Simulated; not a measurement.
# Br_P (0) in a 54-atom cell of BP (F-43m), part 2 of 2

One charge state (0) of a substitutional impurity in BP (F-43m), run in a cell of 54 host atoms with 1 P taken out and 1 Br put in.

Plane-wave PAW DFT, r2SCAN; relaxation and single points of a defect supercell.

So far: The starting structure; Geometry, r2SCAN.

## 3. Levels and charges at this geometry

Level of this step: plane-wave PAW DFT, r2SCAN; single point of a neutral defect supercell on the structure relaxed with r2SCAN; PAW set soft_1.

This run also reports how far each state near the gap is spread, and the spin density at the nuclei.

q0_M2.point/input.yaml

```yaml
crystal:
  checkpoint: "../q0_M2.relax.run"
  host: checkpoint
basis:
  ecutwfc: 500
  xc_grid: 2
hamiltonian:
  xc: r2scan
  pseudopotentials: { kind: paw, paw: { folder: soft_1 } }
kpoints:
  mp_grid: { grid: [2, 2, 2], shift: [0.5, 0.5, 0.5] }
magnetization:
  spin_polarized: true
  initial_magnetization: 2
  spin_locking: { lock_magnetization: hard }
scf:
  occupations: { method: fixed }
  max_iter: 100
output:
  forces: true
  eigenvalues: true
  charged_corrections:
    epsilon: 9.31
    static_epsilon: 9.42
    defect_position: [0.25, 0.583333, 0.583333]
  eigenstates: { localisation: true }
  populations: true
  efg: {}
  band_densities: [{ bands: [v1, v1] }, { bands: [c1, c1] }]
  write_density: true
  write_potential: true
  volumetric_format: npy
  elf: true
checkpoint:
  read: "../q0_M2.relax.run"
  write: "../q0_M2.point.run"
  compress: false
  write_wavefunctions: false
  write_every: 100000
```

Command:

```sh
dft run input.yaml --threads 4 --pin off --max-ram 7536MiB --backend cpu --events-out ev --progress --plain --runs-dir out
```

Numbers of over 12 decimals in the logs are rounded to 6 here.

Output:

```text
[...]
Warning: the atoms were moved onto the symmetric positions of the space group found under crystal.symmetry.tolerance 1.0e-5 (fractional; [...]
[...]
Warning: checkpoint.read: the run can stay near the saved state's solution: 3 site(s) moved relative to the saved geometry (max |Δs| = 4.959e-6 fractional); [...]
crystal.checkpoint: the structure is that of <dir>, a `relax` run, at its step 8: its result, under r2scan at a charge of 0 e; 54 atoms read, 0 with a starting moment; crystal.structure_sha256 for this input is
[...]
Crystal: 54 atoms, lattice volume = 630.129 Å³
Basis set: ecut = 500 eV, 16049 PW (Γ), exchange–correlation on 144×144×144 points (8 copies of the dense FFT grid, shifted against one another)
Bands: 164, of which v1, the nominal top of the filled ones, is band 109 counted from 1 (108 counted from 0)
Symmetry: 2 space group operations
[...]
k-points: 3 of 8 (time reversal used)
[...]
Starting moments: Σ|m| = 2 μB on 54 of 54 sites; this step starts from the density that it was given
[...]
SCF iter   1: F=—  HF=-26778.254006 eV  |F-HF|=—  |Δ(HF+E_count)|=         —  Δρ=5.71e-7 (↑5.71e-7 ↓4.98e-7)  dr2=6.41e-9  dr2_τ=1.43e-9  dr2_m=8.04e-10  M=2.000 μB ∫|m|=2.119 μB  β_m=1.20  ethr=1.25e-7  ⟨swp⟩=4.7  Hψ=6951  notcnv=0  defer=312
eigensolver tolerance schedule: the retry pair's looser diagonalisation over-reported the residual by 42704.88 of it (diagonalisation noise at an unbounded share of the residual, at the tolerance the schedule requests for it); [...]
[...]
SCF iter   2: F=—  HF=-26778.253792 eV  |F-HF|=—  |Δ(HF+E_count)|=   2.14e-4  Δρ=3.19e-7 (↑3.19e-7 ↓2.65e-7)  dr2=1.49e-9  dr2_τ=6.32e-11  dr2_m=2.18e-10  M=2.000 μB ∫|m|=2.119 μB  β_m=1.20  ethr=2.94e-12  ⟨swp⟩=21.5  Hψ=11599  notcnv=0  κ⁻¹=1.0e0(r=1)
SCF iter   3: F=-26778.253792 eV  HF=-26778.253792 eV  |F-HF|=3.64e-11  |Δ(HF+E_count)|=  8.04e-10  Δρ=1.97e-7 (↑1.97e-7 ↓1.77e-7)  dr2=9.33e-10  dr2_τ=7.47e-12  dr2_m=2.08e-11  M=2.000 μB ∫|m|=2.119 μB  ethr=1.00e-12  ⟨swp⟩=5.5  Hψ=4751  notcnv=0
SCF 1 converged in 3 iterations: F = -26778.253792 eV  dr2 = 9.33e-10
[...]
this state was not tested for a lower state beside it, because the mixer in use, unlike msr1, does not test its closes by its own steps (another_mixer; see scf.mixing.algorithm and scf.lower_state_search)
SCF converged after 3 iterations
Magnetization: 2.0000 μB (110.0000 up, 108.0000 down)
Absolute magnetization: 2.1244 μB (∫|ρ↑−ρ↓|, with the PAW one-centre terms)
[...]
Per-site moments (μB) at R_I (Å): [(0.00390186, 0.808748), (0.00221397, 0.810231), (0.0096478, 0.809487), [... 51 left out ...]
Free energy (F): -26778.253792 eV
[...]
Internal energy: -26778.253792 eV  (E = F + TS)
E sigma→0 (E₀):  -26778.253792 eV
Fermi energy:    10.625039 (↑ 10.719757, ↓ 8.974200) eV
[...]
--- Forces (eV/Å), atoms counted from 1 ---
  atom   1  B     -0.00127239    -0.00037894    -0.00025926
  atom   2  P      0.00078808     0.00167711     0.00152496
  [... 7 atoms left out ...]
  atom  10  Br     0.00285284     0.00285284     0.00029253
  [... 1 atom left out ...]
  atom  12  P     -0.00101018    -0.00101018     0.00147550
  [... 1 atom left out ...]
  atom  14  P     -0.00095819    -0.00003606    -0.00048799
  [... 1 atom left out ...]
  atom  16  P     -0.00010981     0.00384944    -0.00293271
  atom  17  B      0.00100124    -0.00173162    -0.00086066
  [... 8 atoms left out ...]
  atom  26  P     -0.00003606    -0.00095819    -0.00048799
  [... 1 atom left out ...]
  atom  28  P      0.00384944    -0.00010981    -0.00293271
  atom  29  B     -0.00173162     0.00100124    -0.00086066
  [... 3 atoms left out ...]
  atom  33  B      0.00037370     0.00037370     0.00316890
  [... 1 atom left out ...]
  atom  35  B     -0.00253630    -0.00253630     0.00376233
  [... 19 atoms left out ...]
  max |Σ_I F_I| component: 2.01e-3 eV/Å
--- PAW observables at the nuclei: V_zz in 10²¹ V/m², potentials from the cell's mean, atoms counted from 1 ---
  [... 18 lines on atoms farther from the defect left out ...]
  atom  10  Br V_zz =   -31.091160   η = 0.0007   by run symmetry: allowed
            electrostatic potential = -4908.339810 V   contact ρ = 301260.656491 e/Å³   contact ρ_s (e/Å³): all electrons +15.282898, valence +15.372189
  [... 2 lines on atoms farther from the defect left out ...]
  atom  12  P  V_zz =    -1.236266   η = 0.3802   by run symmetry: allowed
[...]
atom  14  P  V_zz =    +0.572195   η = 0.7237   by run symmetry: allowed
[...]
atom  16  P  V_zz =    -1.234736   η = 0.3803   by run symmetry: allowed
[...]
atom  17  B  V_zz =    +2.246796   η = 0.0218   by run symmetry: allowed
[...]
atom  26  P  V_zz =    +0.572195   η = 0.7237   by run symmetry: allowed
[...]
atom  28  P  V_zz =    -1.234736   η = 0.3803   by run symmetry: allowed
[...]
atom  29  B  V_zz =    +2.246796   η = 0.0218   by run symmetry: allowed
[...]
atom  33  B  V_zz =    +2.246888   η = 0.0222   by run symmetry: allowed
[...]
atom  35  B  V_zz =    +0.747824   η = 0.0018   by run symmetry: allowed
[...]
--- Band table (eV; the first three rows and the last of 6) ---
[...]
[... further k-points left out ...]
--- Löwdin populations: 54 sites ---
  site symbol       q [e]    m [muB]
     0      B      3.6392     0.0106
     1      P      4.3027     0.0073
  [... 7 atoms left out ...]
     9     Br      6.4013     0.1083
  [... 1 atom left out ...]
    11      P      4.2725    -0.0189
  [... 1 atom left out ...]
    13      P      4.2863     0.0043
  [... 1 atom left out ...]
    15      P      4.2726    -0.0189
    16      B      3.5522     0.1618
  [... 8 atoms left out ...]
    25      P      4.2863     0.0043
  [... 1 atom left out ...]
    27      P      4.2726    -0.0189
    28      B      3.5522     0.1618
  [... 3 atoms left out ...]
    32      B      3.5522     0.1617
  [... 1 atom left out ...]
    34      B      3.6658     0.6030
  [... 19 atoms left out ...]
  spilling = 0.008963 (of n_electrons = 218.000000)
--- Band densities, each state counted as filled ---
  window                                       electrons  max residual (eV)  cut levels
  bands: [v1, v1]                    1.000000 + 1.000000             3.4e-4           0
  bands: [c1, c1]                    1.000000 + 1.000000             2.5e-4           1
```

The job ended after 82 s (4 threads of Arm Neoverse V1, shared host; peak memory 3 GiB; 5.4 min of CPU time).

In the SCF lines HF is the Harris–Foulkes energy and dr2 the Hartree energy of the density residual, in eV; the loop may stop once dr2 is under the threshold and the program's other checks hold. Hψ counts applications of the Hamiltonian.

From eigenstates.tsv, first k-point; energies on the run's zero. The participation number counts the atoms that a state is spread over, of 54; bands count from 0.

| spin | band | energy (eV) | occupation | participation | largest share on | share |
| --- | --- | --- | --- | --- | --- | --- |
| down | 102 | 7.739 | 1.00 | 45.8 | B5 | 0.03 |
| down | 103 | 8.053 | 1.00 | 51.6 | B11 | 0.03 |
| down | 104 | 8.054 | 1.00 | 51.6 | P36 | 0.03 |
| down | 105 | 8.230 | 1.00 | 52.2 | B9 | 0.03 |
| down | 106 | 8.974 | 1.00 | 51.2 | B5 | 0.03 |
| down | 107 | 8.974 | 1.00 | 51.2 | B9 | 0.03 |
| down | 108 | 10.530 | 0.00 | 19.4 | B17 | 0.11 |
| down | 109 | 11.094 | 0.00 | 51.9 | B17 | 0.03 |
| down | 110 | 11.094 | 0.00 | 51.9 | B33 | 0.04 |
| down | 111 | 11.168 | 0.00 | 38.2 | B35 | 0.09 |
| down | 112 | 11.424 | 0.00 | 48.2 | B17 | 0.04 |
| up | 104 | 8.022 | 1.00 | 51.8 | B39 | 0.03 |
| up | 105 | 8.175 | 1.00 | 51.4 | B9 | 0.03 |
| up | 106 | 8.945 | 1.00 | 51.1 | B5 | 0.03 |
| up | 107 | 8.945 | 1.00 | 51.1 | B9 | 0.03 |
| up | 108 | 10.067 | 1.00 | 16.7 | B17 | 0.11 |
| up | 109 | 10.510 | 1.00 | 11.8 | B35 | 0.25 |
| up | 110 | 10.999 | 0.00 | 45.1 | Br10 | 0.06 |
| up | 111 | 10.999 | 0.00 | 45.1 | B33 | 0.06 |
| up | 112 | 11.344 | 0.00 | 45.5 | B17 | 0.04 |
| up | 113 | 11.344 | 0.00 | 45.5 | B33 | 0.05 |
| up | 114 | 11.374 | 0.00 | 47.1 | B35 | 0.04 |

Under r2SCAN at the first k-point of a 2×2×2 shifted mesh, the highest filled state is spin up, spread over 12 of 54 atoms, and the lowest empty one, 0.02 eV above it, is spin down, spread over 19 of 54 atoms.

Valence electrons by atom (Löwdin), nearest atoms first, with the excess over far atoms of the same element, which can also hold differences between inequivalent host sites (the log counts sites from 0):

| atom | distance from the centre (Å) | electrons | excess |
| --- | --- | --- | --- |
| Br10 | 0.19 | 6.401 | - |
| B33 | 2.20 | 3.552 | -0.087 |
| B17 | 2.21 | 3.552 | -0.087 |
| B29 | 2.21 | 3.552 | -0.087 |
| B35 | 2.33 | 3.666 | 0.027 |
| P16 | 3.22 | 4.273 | -0.028 |
| P28 | 3.22 | 4.273 | -0.028 |
| P12 | 3.23 | 4.272 | -0.028 |

The largest moments in the atoms' spheres: B35 0.24, Br10 0.07, B17 0.07, B29 0.07, B33 0.07, B31 0.02 μB.

Isotropic hyperfine couplings from the contact spin densities (Fermi contact term with core polarisation, no dipolar part), the largest:

| atom | isotope | distance from the centre (Å) | contact spin density (e/Å³) | A (MHz) |
| --- | --- | --- | --- | --- |
| Br10 | 79Br | 0.19 | 15.3 | 1272.5 |
| B35 | 11B | 2.33 | 0.614 | 65.3 |
| B17 | 11B | 2.21 | 0.358 | 38.1 |
| B29 | 11B | 2.21 | 0.358 | 38.1 |
| B33 | 11B | 2.20 | 0.358 | 38.0 |
| P36 | 31P | 5.55 | 0.257 | 34.5 |
| P8 | 31P | 3.24 | 0.249 | 33.3 |
| P4 | 31P | 3.25 | 0.248 | 33.3 |
| P46 | 31P | 3.24 | 0.248 | 33.3 |
| P18 | 31P | 5.55 | 0.185 | 24.9 |

Spin density in the ac plane at fractional y = 0.583, through the centre, with atoms of P and Br within 0.45 Å of it.

Ten even steps from '_' (-0.97 × 1e-2 e/Å³) to '@' (8.73 × 1e-2 e/Å³), each cell a mean:
```
..........__..::::::..............................__..
..................____..............................__
..............__________..........................__..
................____..............................____
..::........::--..__..::::........................____
::::::......::==++--....::....__..................__..
--==::........--##@@++........__......................
----::....::....==@@@@==..______..::::............__..
::::..__..--==::..--##**--______..::--::..........__..
..::....::::::==--..::==--::____..::--::..........__..
....::::==**--::==::__..::::..........................
......::--**++::::::..............____................
........::----..__....................__..............
..........::::....::::::..............................
..............::::--==--::..........::................
................::----::::........................__..
..........................____..__..........____..____
__............______....________..______..____......__
....................................______............
..................................................____
..................................................____
......................................::........__....
........__..::::::....................::::......__....
..::....__..::----::............................____..
```
Columns run along a (9.6 Å), rows up along c (9.6 Å). Atoms in or near the plane, at fractional coordinates: P at (0.25, 0.25), Br at (0.24, 0.58), P at (0.25, 0.92), P at (0.59, 0.25), P at (0.58, 0.58), P at (0.58, 0.92), P at (0.92, 0.25), P at (0.91, 0.58), P at (0.91, 0.92).

Electrostatic potential energy in the ac plane at fractional y = 0.583, through the centre, with atoms of P and Br within 0.45 Å of it. With pseudopotentials it is smooth inside the atoms' cores, unlike the true potential.

Ten even steps from '_' (-40 eV) to '@' (11 eV), each cell a mean:
```
%%%%%%%%++..__::**%%%%%%%%++..__::**%%%%%%%%==____::**
##@@@@@@**..____::##@@@@@@**..____::##@@@@@@**..____::
++%%@@@@%%==______++%%@@@@%%==______++%%@@@@%%==______
**%%@@@@@@%%++----++%%@@@@@@%%++::::++%%@@@@@@%%++----
%%@@@@@@@@@@@@%%##%%@@@@@@@@@@@@%%##%%@@@@@@@@@@@@%%##
%%@@@@@@@@@@@@@@@@%%%%@@@@@@@@@@@@%%%%@@@@@@@@@@@@@@%%
##%%@@@@@@@@@@@@@@%%%%%%@@@@%%@@@@%%####@@@@@@%%@@%%##
##%%%%%%**++##%%@@@@%%%%%%##++++##%%##**%%%%##++**##%%
%%%%%%##--__..==%%@@@@@@%%++..__::**%%%%%%%%==..__::**
##@@@@%%--______--%%@@@@@@**..____::##@@@@@@++______::
++@@@@@@**..______**@@@@@@%%==______++%%@@@@%%--______
**%%@@@@@@**::__..++@@@@@@@@%%++--::++%%@@@@@@%%++::::
%%@@@@@@@@@@##****##@@@@@@@@@@@@%%##%%@@@@@@@@@@@@%%##
%%@@@@@@@@@@@@@@%%%%@@@@@@@@@@@@@@%%%%@@@@@@@@@@@@@@%%
####@@@@@@@@@@@@%%%%%%@@@@@@@@@@@@%%####@@@@@@%%@@@@%%
##**%%%%##++**%%%%####%%%%##++++##%%##**%%%%##++++##%%
%%%%%%%%++..__--**%%%%%%%%++..__::**%%%%%%%%++..__::**
##@@@@@@**______::##%%@@%%**..____::##@@@@@@**..____::
++%%@@@@%%--______++%%@@@@%%==______==%%@@@@%%==______
**%%@@@@@@%%==::::++%%@@@@@@%%++::::++%%@@@@@@%%++::::
%%@@@@@@@@@@@@####%%@@@@@@@@@@@@%%##%%@@@@@@@@@@@@%%##
%%@@@@@@@@@@@@@@%%%%@@@@@@@@@@@@@@%%%%@@@@@@@@@@@@@@%%
####@@@@@@%%@@@@%%**##@@@@@@@@@@@@%%####@@@@@@%%@@@@%%
##**%%%%##++++##%%##**%%%%##++**%%%%##**%%%%**++++##%%
```
Columns run along a (9.6 Å; values clipped at the 3rd and 97th percentile), rows up along c (9.6 Å). Atoms in or near the plane, at fractional coordinates: P at (0.25, 0.25), Br at (0.24, 0.58), P at (0.25, 0.92), P at (0.59, 0.25), P at (0.58, 0.58), P at (0.58, 0.92), P at (0.92, 0.25), P at (0.91, 0.58), P at (0.91, 0.92).

ELF in the ac plane at fractional y = 0.583, through the centre, with atoms of P and Br within 0.45 Å of it. It is the smooth field of the valence electrons, not physical close to the nuclei.

Values, 13 rows by 16 columns, each cell a mean:
```
0.77 0.65 0.85 0.30 0.43 0.80 0.62 0.82 0.54 0.27 0.79 0.67 0.74 0.75 0.15 0.66
0.63 0.33 0.43 0.45 0.31 0.57 0.40 0.32 0.50 0.30 0.48 0.55 0.27 0.48 0.37 0.38
0.75 0.23 0.07 0.32 0.77 0.84 0.52 0.14 0.21 0.68 0.87 0.63 0.15 0.14 0.57 0.86
0.55 0.38 0.44 0.42 0.37 0.58 0.58 0.60 0.44 0.58 0.63 0.54 0.57 0.44 0.59 0.68
0.63 0.52 0.82 0.67 0.76 0.47 0.55 0.86 0.60 0.47 0.84 0.63 0.81 0.75 0.39 0.82
0.61 0.29 0.74 0.36 0.33 0.78 0.30 0.48 0.52 0.11 0.46 0.64 0.46 0.65 0.15 0.28
0.71 0.21 0.28 0.69 0.74 0.79 0.37 0.07 0.34 0.72 0.81 0.59 0.14 0.21 0.61 0.82
0.66 0.47 0.28 0.26 0.45 0.52 0.37 0.28 0.30 0.54 0.69 0.61 0.40 0.27 0.44 0.68
0.58 0.71 0.82 0.54 0.74 0.66 0.61 0.82 0.62 0.70 0.77 0.55 0.80 0.74 0.57 0.83
0.75 0.55 0.77 0.26 0.23 0.76 0.63 0.73 0.54 0.09 0.61 0.67 0.61 0.73 0.08 0.41
0.64 0.25 0.25 0.51 0.55 0.64 0.41 0.21 0.43 0.53 0.63 0.56 0.18 0.34 0.54 0.60
0.76 0.36 0.14 0.32 0.71 0.80 0.50 0.17 0.19 0.57 0.81 0.67 0.26 0.15 0.44 0.77
0.51 0.67 0.70 0.60 0.76 0.58 0.58 0.73 0.58 0.71 0.67 0.52 0.74 0.65 0.64 0.73
```
Columns run along a (9.6 Å), rows up along c (9.6 Å). Atoms in or near the plane, at fractional coordinates: P at (0.25, 0.25), Br at (0.24, 0.58), P at (0.25, 0.92), P at (0.59, 0.25), P at (0.58, 0.58), P at (0.58, 0.92), P at (0.92, 0.25), P at (0.91, 0.58), P at (0.91, 0.92).

From the caveats of place-levels on the r2SCAN run of this state at a 2×2×2 shifted mesh, each cut to its opening words:

- charge 0 (2 μB): flagged: stability check not made

## 4. Results

| Item | Value |
| --- | --- |
| charge | 0 |
| total moment | 2.00 μB, locked in the input |
| energy over the lowest state of this charge, uncorrected | 0.17 eV |
| energy gained in the first finished relaxation of this state as set up | 2.99 eV, from the randomly displaced start |
| largest displacement from the ideal sites | 0.37 Å |
| neighbours of Br10 | B 2.15, B 2.15, B 2.15, B 2.51, P 3.09, P 3.09, P 3.09 Å |
| move of Br10 off its site | 0.18 Å |
| highest filled state at the first k-point | spin up, spread over 12 of 54 atoms |
| lowest empty state at the first k-point | 0.02 eV above it, spin down, spread over 19 of 54 atoms |
| largest contact hyperfine coupling | 1272 MHz (79Br, Br10) |

**Reading.** At charge 0 the cell relaxes by 2.99 eV from its start (a figure that depends in part on that start) in its first finished relaxation; after the last one (r2SCAN) atoms stand up to 0.37 Å from the ideal sites; at the first k-point the highest filled state is spread over 12 of 54 atoms and the lowest empty one lies 0.02 eV above it. place-levels (r2SCAN) holds charge 0 at 0 μB (lowest) and 2 μB (0.17 eV over the lowest), and puts (+1/0) at 1.09 eV and (0/−1) at 1.58 eV (with band filling) above the valence top, with a gap of 1.41 eV. Another run of this charge, with another spin or start, lies 0.17 eV lower under r2SCAN at a 2×2×2 shifted mesh, a margin that sampling or further relaxation can turn. The energy fell by 2.986 eV from the randomly displaced start; against the sites as typed, B35 ends farthest off, by 0.37 Å, once the mean shift is taken out. What this leaves open: r2SCAN makes the gap too small and tends to spread out bound carriers.

[Logs are printed without paths, hosts, clocks, repeated set-up lines and the standing remarks that a program may print on its own settings, such as how far it seeks lower states.]

[Hosts, paths, dates, database ids (printed as entryN), source tags and the programs' standing remarks are cut or masked in the printed files.]

[A defect's name tells the site on which it was built; relaxed atoms can leave that site.]

[For some hosts the program warned that the k-mesh of the response run may be too coarse for force constants and the static dielectric constant; such warnings are not shown here.]
